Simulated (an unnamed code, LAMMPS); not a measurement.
## How settings change the result for aqueous Cs+ and SO4 2-, 2.6 mol of salt per kg of water at 360 K (143 atoms)

Aim: see how far forces, energy, pressure and gap of aqueous Cs+ and SO4 2-, 2.6 mol of salt per kg of water at 360 K (143 atoms) move when the settings change, and what each change costs. A setting counts as converged where the r.m.s. difference of forces stays under 1 % of the r.m.s. force.

Method: Kohn-Sham DFT, PBE+D4, PAW (set soft_2), plane waves, in the unnamed code.

### 1. The structure

The cell holds 143 atoms: 51 O, 2 S, 86 H and 4 Cs. Its edges and angles: a = 11.412 Å, b = 11.412 Å, c = 11.412 Å, α = 90.0°, β = 90.0°, γ = 90.0°. 43 H2O, 4 Cs+, 2 SO4 2- placed at random, at 1.67 g/cm³; overlaps pushed apart, then 10 ps at 420 K with Joung-Cheatham ions (J. Phys. Chem. B 112, 9020 (2008)); MMFF94 bonds, angles, torsions, charges and radii (Halgren, J. Comput. Chem. 17, 490 (1996)) in harmonic and 12-6 forms; SPC/E water (Berendsen, Grigera and Straatsma, J. Phys. Chem. 91, 6269 (1987)); charges of ions scaled by 0.85. Snapshot after 20 ps at 360 K and fixed volume.

Limits known from the start: The network of contacts between molecules at the start is that of the classical potential that made the cell, and needn't be the one that DFT or experiment would give. The concentration wasn't checked against solubility and may exceed it. The density was typed from a rule of thumb and may lie off the real one at this temperature. Only the Γ point is sampled in the main run, in a cell whose shortest periodic width is 11 Å. No spin–orbit coupling is included, so levels derived from the heavy atoms are approximate.

### 2. How the cell was made

A classical potential supplies the starting structure, since it reaches far longer times than DFT.

This step: classical MD, Joung-Cheatham ions (J. Phys. Chem. B 112, 9020 (2008)); MMFF94 bonds, angles, torsions, charges and radii (Halgren, J. Comput. Chem. 17, 490 (1996)) in harmonic and 12-6 forms; SPC/E water (Berendsen, Grigera and Straatsma, J. Phys. Chem. 91, 6269 (1987)); charges of ions scaled by 0.85 (LAMMPS 22 Jul 2025 - Update 4).

Contents of in.lmp:

```
# aqueous Cs+ and SO4 2-, 2.6 mol of salt per kg of water
units real
atom_style full
boundary p p p
bond_style harmonic
angle_style harmonic
dihedral_style opls
improper_style harmonic
special_bonds lj 0 0 0.5 coul 0 0 0.75
read_data data.lmp
neigh_modify delay 0 every 1 check yes one 4000
comm_modify cutoff 12.0
timestep 0.5
thermo_style custom step time temp pe press density
thermo_modify norm yes
# push overlapping molecules apart
pair_style soft 2.6
pair_coeff * * 0.0
variable a equal ramp(1,60)
fix ad all adapt 1 pair soft a * * v_a
velocity all create 420 39658 mom yes dist gaussian
fix lim all nve/limit 0.03
fix lan all langevin 420 420 50 39659 zero yes
thermo 1000
run 3000 post no
unfix ad
pair_style lj/cut/coul/long 9.0
pair_modify mix arithmetic tail yes
pair_coeff 1 1 0.0763 3.0960   # O
pair_coeff 2 2 0.2681 3.4180   # S
pair_coeff 3 3 0.1553 3.1660   # O
pair_coeff 4 4 0.0000 1.0000   # H
pair_coeff 5 5 0.0899 3.6010   # Cs
kspace_style pppm 1.0e-4
# [... 18 lines left out ...]
compute msd all msd com yes
thermo 5000
fix md all nvt temp 360 360 100
run 20000 post no
print "== T360: mean square displacement over the hold $(c_msd[4]:%.2f) A^2"
unfix md
uncompute msd
write_dump all custom T360.dump id type xs ys zs modify sort id
```

The run is started by

```console
> lmp -in in.lmp -log none -nocite
```

Numbers of over 12 decimals in the logs are rounded to 6 here.

The program printed:

```text
LAMMPS (22 Jul 2025 - Update 4)
Reading data file ...
  orthogonal box = (0 0 0) to (11.41226 11.41226 11.41226)
  143 atoms
  orthogonal box = (0 0 0) to (11.41226 11.41226 11.41226)
  94 bonds
  55 angles
   Step          Time           Temp          PotEng         Press         Density
         0   0              420            0.59250468     2202.7658      1.6740012
      1000   500            444.88037      1.3120365      33473.706      1.6740012
      2000   1000           431.84524      1.1861253      47789.091      1.6740012
      3000   1500           391.42267      1.1432947      32425.733      1.6740012
[... 29 lines left out ...]
   Step          Time           Temp          PotEng         Press         Density
[... 4 lines left out ...]
   Step          Time           Temp          PotEng         Press         Density
[... 2 lines left out ...]
     25000   24000          355.2695      -7.1734585      2526.3099      1.6740012
     30000   29000          386.88721     -7.4152879      2125.2786      1.6740012
     35000   34000          342.7882      -7.3005321     -267.52879      1.6740012
     37000   36000          364.02693     -7.1573849      1149.9613      1.6740012
== T360: mean square displacement over the hold 31.95 A^2
```

The input also reads data.lmp (atoms, bonds and types; not printed here).

### 3. Plane-wave single point

This run is the reference for what follows, at a cutoff of 420 eV.

Contents of input.yaml:

```yaml
crystal:
  lattice:
    - [11.41226, 0.0, 0.0]
    - [0.0, 11.41226, 0.0]
    - [0.0, 0.0, 11.41226]
  atoms:
    - { symbol: O, position: [0.01073, 0.70077, 0.35945] }
    - { symbol: S, position: [0.99781, 0.61428, 0.45055] }
    - { symbol: O, position: [0.91805, 0.66015, 0.53796] }
    - { symbol: O, position: [0.93452, 0.51535, 0.39684] }
    - { symbol: O, position: [0.10957, 0.5874, 0.50622] }
    - { symbol: O, position: [0.56519, 0.21729, 0.33516] }
    - { symbol: S, position: [0.48681, 0.13206, 0.38496] }
    - { symbol: O, position: [0.55255, 0.03462, 0.43026] }
    - { symbol: O, position: [0.42199, 0.18704, 0.4829] }
    - { symbol: O, position: [0.4034, 0.09383, 0.30215] }
    - { symbol: O, position: [0.05302, 0.23225, 0.86913] }
    - { symbol: H, position: [0.09861, 0.25906, 0.93899] }
    - { symbol: H, position: [0.08289, 0.15414, 0.84298] }
    - { symbol: O, position: [0.23156, 0.23744, 0.60695] }
    - { symbol: H, position: [0.16947, 0.1761, 0.59924] }
    - { symbol: H, position: [0.3063, 0.2079, 0.57202] }
    - { symbol: O, position: [0.97171, 0.87152, 0.57646] }
    - { symbol: H, position: [0.92946, 0.881, 0.65264] }
    - { symbol: H, position: [0.97078, 0.78715, 0.55285] }
    - { symbol: O, position: [0.10369, 0.057, 0.50746] }
    - { symbol: H, position: [0.07387, 0.97505, 0.516] }
    - { symbol: H, position: [0.15591, 0.06191, 0.43728] }
    - { symbol: O, position: [0.84022, 0.16157, 0.64252] }
    - { symbol: H, position: [0.86788, 0.2203, 0.70138] }
    - { symbol: H, position: [0.90914, 0.11903, 0.60908] }
    - { symbol: O, position: [0.71783, 0.66668, 0.36969] }
    - { symbol: H, position: [0.80148, 0.68915, 0.35647] }
    - { symbol: H, position: [0.67603, 0.66313, 0.29276] }
    - { symbol: O, position: [0.50958, 0.63187, 0.76176] }
    - { symbol: H, position: [0.4943, 0.6002, 0.6815] }
    - { symbol: H, position: [0.44035, 0.616, 0.81308] }
    - { symbol: O, position: [0.96901, 0.28256, 0.39292] }
    [... 105 atom lines left out ...]
    - { symbol: H, position: [0.72494, 0.95613, 0.75316] }
    - { symbol: H, position: [0.60387, 0.0309, 0.76814] }
    - { symbol: Cs, position: [0.34278, 0.61741, 0.12275] }
    - { symbol: Cs, position: [0.45609, 0.28, 0.80423] }
    - { symbol: Cs, position: [0.73502, 0.42161, 0.48492] }
    - { symbol: Cs, position: [0.77831, 0.95224, 0.3837] }
kpoints:
  mp_grid: { grid: [1, 1, 1] }
hamiltonian:
  xc: pbe
  dispersion: d4
scf:
  occupations: { method: fixed }
output:
  forces: true
  stress: true
  populations: true
  dos:
    method: { smearing: { sigma: 0.15 } }
    de: 0.1
    projected: { site_lists: { Cs: [Cs], H: [H], O: [O], S: [S] } }
  eigenvalues: true
  write_density: true
  write_potential: true
  volumetric_format: npy
```

The run is started by

```console
> dft run input.yaml --threads 8 --pin off --max-ram 15872MiB --backend cpu --events-out ev --progress --plain --runs-dir out
```

The program printed:

```text
Engine: dft, x86_64-unknown-linux-gnu
Pseudopotentials: kind: paw
Pseudopotential: O, paw, valence charge 6, recommended cutoff 420 eV (normal), O.paw
Pseudopotential: S, paw, valence charge 6, recommended cutoff 420 eV (normal), S.paw
Pseudopotential: H, paw, valence charge 1, recommended cutoff 420 eV (normal), H.paw
Pseudopotential: Cs, paw, valence charge 9, recommended cutoff 420 eV (normal), Cs.paw
Functional definition: PBE
  parameter kappa = 0.804
  parameter beta = 0.066725
  exchange = pbe_x(kappa = kappa, mu = beta*pi^2/3)
  correlation = pbe_c(beta = beta)
Crystal: 143 atoms, lattice volume = 1486.329 Å³
Basis set: ecut = 420 eV, 28991 PW (Γ), exchange–correlation on 160×160×160 points (8 copies of the dense FFT grid, shifted against one another)
Bands: 363, of which v1, the nominal top of the filled ones, is band 220 counted from 1 (219 counted from 0)
Symmetry: 1 space group operations
Space group: P1 (ITA 1), of the structure as read, at distance tolerance 1.1e-4 Å
k-points: 1
Non-local potential: O, projectors of the file, l = 0: 2, l = 1: 2, l = 2: 1
Non-local potential: S, projectors of the file, l = 0: 2, l = 1: 2, l = 2: 2
Non-local potential: H, projectors of the file, l = 0: 2, l = 1: 1
Non-local potential: Cs, projectors of the file, l = 0: 3, l = 1: 2, l = 2: 2, l = 3: 2
PAW form: soft (Blöchl's): semilocal exchange-correlation on the pseudo side does not see the compensation charge
PAW one-centre angular grid: O, 110 points (default); XC on 64 Gauss nodes
PAW one-centre angular grid: S, 110 points (default); XC on 64 Gauss nodes
PAW one-centre angular grid: H, 110 points (default); XC on 64 Gauss nodes
PAW one-centre angular grid: Cs, 194 points (default); XC on 64 Gauss nodes
Initial density: superposition of atomic densities (neutral atoms: chi_scale 0, normalization atom), corrected by the library's trained network
Initial wavefunctions: pseudopotential atomic-orbital guess
Functional: x = pbe(κ = 0.804, μ = 0.219515), c = pbe(β = 0.066725)
SCF iter   1: F=—  HF=-54816.567906 eV  |F-HF|=—  |Δ(HF+E_count)|=         —  Δρ=3.01e-3  dr2=1.57e-1  ethr=1.77e-3  ⟨swp⟩=4.0  Hψ=1381  notcnv=0  defer=139
preconditioner: auto → Resta (q_TF=auto, 2.227 Å⁻¹)  ε∞=2.4  [insulator: Δε(μ)=4.017 eV  Ē_g=17.263 eV  n_scr=256 (ndim 8)  ℏωp=20.1 eV  f_vac=0.213  ε∞_Penn≈2.4]
SCF iter   2: F=—  HF=-54816.481539 eV  |F-HF|=—  |Δ(HF+E_count)|=   8.64e-2  Δρ=1.49e-3  dr2=3.45e-2  ethr=3.57e-5  ⟨swp⟩=2.0  Hψ=538  notcnv=0  defer=141
SCF iter   3: F=—  HF=-54816.468714 eV  |F-HF|=—  |Δ(HF+E_count)|=   1.28e-2  Δρ=6.88e-4  dr2=9.30e-3  ethr=7.85e-6  ⟨swp⟩=2.0  Hψ=447  notcnv=0  defer=141
SCF iter   4: F=—  HF=-54816.466662 eV  |F-HF|=—  |Δ(HF+E_count)|=   2.05e-3  Δρ=2.05e-4  dr2=8.05e-4  ethr=2.11e-6  ⟨swp⟩=2.0  Hψ=447  notcnv=0  defer=141
SCF iter   5: F=—  HF=-54816.466678 eV  |F-HF|=—  |Δ(HF+E_count)|=   1.67e-5  Δρ=1.07e-4  dr2=1.59e-4  ethr=1.83e-7  ⟨swp⟩=2.0  Hψ=447  notcnv=0  defer=141
SCF iter   6: F=—  HF=-54816.466690 eV  |F-HF|=—  |Δ(HF+E_count)|=   1.17e-5  Δρ=4.82e-5  dr2=2.91e-5  ethr=3.61e-8  ⟨swp⟩=2.0  Hψ=445  notcnv=0  defer=138
SCF iter   7: F=—  HF=-54816.466929 eV  |F-HF|=—  |Δ(HF+E_count)|=   2.39e-4  Δρ=1.33e-5  dr2=2.18e-6  ethr=6.61e-9  ⟨swp⟩=2.0  Hψ=583  notcnv=0  defer=138
SCF iter   8: F=—  HF=-54816.466930 eV  |F-HF|=—  |Δ(HF+E_count)|=   1.07e-6  Δρ=6.01e-6  dr2=4.79e-7  ethr=4.95e-10  ⟨swp⟩=2.0  Hψ=445  notcnv=0  defer=138
SCF iter   9: F=-54816.466930 eV  HF=-54816.466930 eV  |F-HF|=1.24e-8  |Δ(HF+E_count)|=   1.90e-8  Δρ=1.67e-6  dr2=3.71e-8  ethr=2.27e-11  ⟨swp⟩=23.0  Hψ=3874  notcnv=0
SCF 1 converged in 9 iterations: F = -54816.466930 eV  dr2 = 3.71e-8
  greatest PAW one-centre occupation: 0.926 electrons in one spin orbital (limit 2), on the Cs atom at site 142 (counted from 0), in its partial waves of l = 0
WARN: The input density's exchange-correlation potential varies sharply where the density is thin. Do not read a vacuum level from v_tot or v_xc, or from such a field of the output density. On a cell that repeats whose density bears no net charge and no dipole along the vacuum's axis use v_es (v_loc + v_h of the components); [...]
SCF converged after 9 iterations
Free energy (F): -54816.466930 eV
Harris-Foulkes:  -54816.466930 eV  (|F-HF|=1.24e-8)
Internal energy: -54816.466930 eV  (E = F + TS)
E sigma→0 (E₀):  -54816.466930 eV
Fermi energy:    -0.664986 eV
--- Per-component energies (eV) ---
  E_band       = -3643.206620
  E_kinetic    = 10940.683443
  E_local      = -33322.133880  (includes V_loc(G=0)·N_el)
  E_nonlocal   = 2772.495121
  E_hartree    = 12208.568424
  E_xc         = -5401.602068
  E_vxc        = -6444.901151  (∫ρ·V_xc dr)
  E_paw        = -29605.281338  (= ΣΔE_a)
  E_vpaw       = -2006.512882  (= ΣTr[D̂ρ^β])
  E_aug_tail   = 0.027934  (compensation charges beyond the density's cutoff)
  E_ewald      = -12403.137410
  E_disp       = -6.087157  (pairwise vdW)
  E_smearing   = -0.000000  (= −TS)
  E_closure    = 0.000000  (closes the sum)
  Σ components = -54816.466930   (vs F -54816.466930, Δ=0.00e0)
--- Forces (eV/Å), atoms counted from 1 ---
  atom   1  O      0.66202606     1.72239480    -2.11028413
  atom   2  S     -1.22837918    -1.40377379     0.41645731
  atom   3  O     -1.23062303     0.35544346     2.26594292
  atom   4  O      0.87571329    -1.72949997    -0.17727543
  atom   5  O      1.32955250    -0.21767527    -0.15490232
  atom   6  O      1.86657486     1.72320551    -1.28904197
  atom   7  S      0.81231236     2.40520441     4.21690161
  atom   8  O      1.40064893    -2.52375316     0.69877695
  atom   9  O     -0.56286484     0.68777182     0.80265507
  atom  10  O     -3.46325709    -1.88183539    -4.21743377
  atom  11  O      0.74464390    -0.60240865     0.26052563
  atom  12  H     -0.17788354    -0.18634670    -0.74267801
  atom  13  H     -0.00015792     0.68577148     0.60264775
  atom  14  O     -0.66926175    -0.08736800     0.01936870
[...]
atom 142  Cs    -0.84944113    -0.37520272     0.42065784
  atom 143  Cs    -0.11258446    -0.63028699     0.43093553
  max |Σ_I F_I| component: 7.42e-5 eV/Å
--- Stress (GPa, compression-positive) ---
        0.013239       0.603620       0.072383
        0.603620       0.134940      -0.453021
        0.072383      -0.453021       0.439294
  P = ⅓ Tr σ = 0.1958 GPa (1.958 kbar)
--- Band table (eV) ---
  k-point 0: bands = ["-24.7788", "-24.2255", "-20.6398", "-20.5429", [... 347 levels ...], "11.7818", "11.8202", "11.8526", "11.8950", "11.9383", "11.9981", "12.0522", "12.0884", "12.1134", "12.1536", "12.1688", "12.2398"]
--- Löwdin populations: 143 sites ---
  site symbol       q [e]
     0      O      6.7686
     1      S      3.4592
     2      O      6.7743
[...]
142     Cs      8.1103
  spilling = 0.011573 (of n_electrons = 440.000000)
```

The job ended after 9.5 s (8 threads of Intel Xeon Platinum 8488C (Sapphire Rapids), shared host; peak memory 2 GiB; 65 s of CPU time).

The program notes that the exchange-correlation potential is rough where the density is thin.

Read from the output:

| Quantity | Value |
| --- | --- |
| free energy | -54816.4669 eV |
| free energy per atom | -383.3319 eV/atom |
| SCF cycles | 9 |
| pressure | 0.1958 GPa |
| r.m.s. force component | 0.7317 eV/Å |
| longest force | 5.773 eV/Å |
| Fermi energy | -0.665 eV |
| gap (highest filled to lowest empty level) | 4.105 eV |
| spilling of the projection | 0.01157 |

The r.m.s. force component of 0.73 eV/Å and the pressure of 0.20 GPa set the scale for the differences below.

### 4. Functional RPBE+D4

This functional strengthens the gradient correction of exchange, which tends to weaken binding against PBE. Besides, the parameters of the dispersion term change with the functional.

This step: Kohn-Sham DFT, RPBE+D4, PAW (set soft_2), plane waves (unnamed code).

input.yaml, the sections that differ from step 3:

```yaml
hamiltonian:
  xc: rpbe
  dispersion: d4
output:
  forces: true
  stress: true
  populations: true
  dos:
    method: { smearing: { sigma: 0.1 } }
    de: 0.1
    projected: { site_lists: { Cs: [Cs], H: [H], O: [O], S: [S] } }
  eigenvalues: true
# crystal, kpoints, scf: as in step 3
```

The program printed:

```text
[...]
Crystal: 143 atoms, lattice volume = 1486.329 Å³
Basis set: ecut = 420 eV, 28991 PW (Γ), exchange–correlation on 160×160×160 points (8 copies of the dense FFT grid, shifted against one another)
Bands: 363, of which v1, the nominal top of the filled ones, is band 220 counted from 1 (219 counted from 0)
Symmetry: 1 space group operations
[...]
k-points: 1
[...]
SCF iter   1: F=—  HF=-54968.945196 eV  |F-HF|=—  |Δ(HF+E_count)|=         —  Δρ=4.73e-3  dr2=2.78e-1  ethr=1.77e-3  ⟨swp⟩=4.0  Hψ=1374  notcnv=0  defer=139
[...]
SCF iter   8: F=—  HF=-54968.780700 eV  |F-HF|=—  |Δ(HF+E_count)|=   3.38e-7  Δρ=5.87e-6  dr2=4.44e-7  ethr=6.25e-10  ⟨swp⟩=2.0  Hψ=445  notcnv=0  defer=139
SCF iter   9: F=-54968.780700 eV  HF=-54968.780700 eV  |F-HF|=1.90e-8  |Δ(HF+E_count)|=   1.62e-8  Δρ=2.16e-6  dr2=5.56e-8  ethr=2.27e-11  ⟨swp⟩=19.0  Hψ=2730  notcnv=0
SCF 1 converged in 9 iterations: F = -54968.780700 eV  dr2 = 5.56e-8
[...]
SCF converged after 9 iterations
Free energy (F): -54968.780700 eV
[...]
Internal energy: -54968.780700 eV  (E = F + TS)
E sigma→0 (E₀):  -54968.780700 eV
Fermi energy:    -0.499320 eV
[...]
Σ components = -54968.780700   (vs F -54968.780700, Δ=0.00e0)
--- Forces (eV/Å), atoms counted from 1 ---
  atom   1  O      0.66571311     1.81029631    -2.24552107
  atom   2  S     -1.17422683    -1.37214497     0.40842973
  atom   3  O     -1.34592148     0.40191273     2.39477747
  atom   4  O      0.82110074    -1.83838549    -0.25280942
[...]
atom 143  Cs    -0.16204301    -0.63160462     0.46718003
  max |Σ_I F_I| component: 1.85e-4 eV/Å
--- Stress (GPa, compression-positive) ---
        0.453889       0.670546       0.094243
        0.670547       0.596381      -0.486402
        0.094243      -0.486402       0.885707
  P = ⅓ Tr σ = 0.6453 GPa (6.453 kbar)
--- Band table (eV) ---
[...]
--- Löwdin populations: 143 sites ---
  site symbol       q [e]
     0      O      6.7742
     1      S      3.4544
     2      O      6.7800
[...]
142     Cs      8.1049
  spilling = 0.011691 (of n_electrons = 440.000000)
```

Wall time 9 s (8 threads); peak memory 2 GiB.

Forces differ from the reference by 66 meV/Å r.m.s., 9.0 % of their size; the pressure by +0.45 GPa and the gap by +0.16 eV.

(Continued in part 2 of 3.)

[Logs are printed without paths, hosts, clocks, repeated set-up lines and the standing remarks that a program may print on its own settings, such as how far it seeks lower states.]

[Hosts, paths, dates, database ids (printed as entryN), source tags and the programs' standing remarks are cut or masked in the printed files.]

[The MMFF94 radii named for the starting cell were scaled by 0.96; in molecules described by MMFF94, hydrogen bound to N, O or S took a small fixed 12-6 site in their place.]
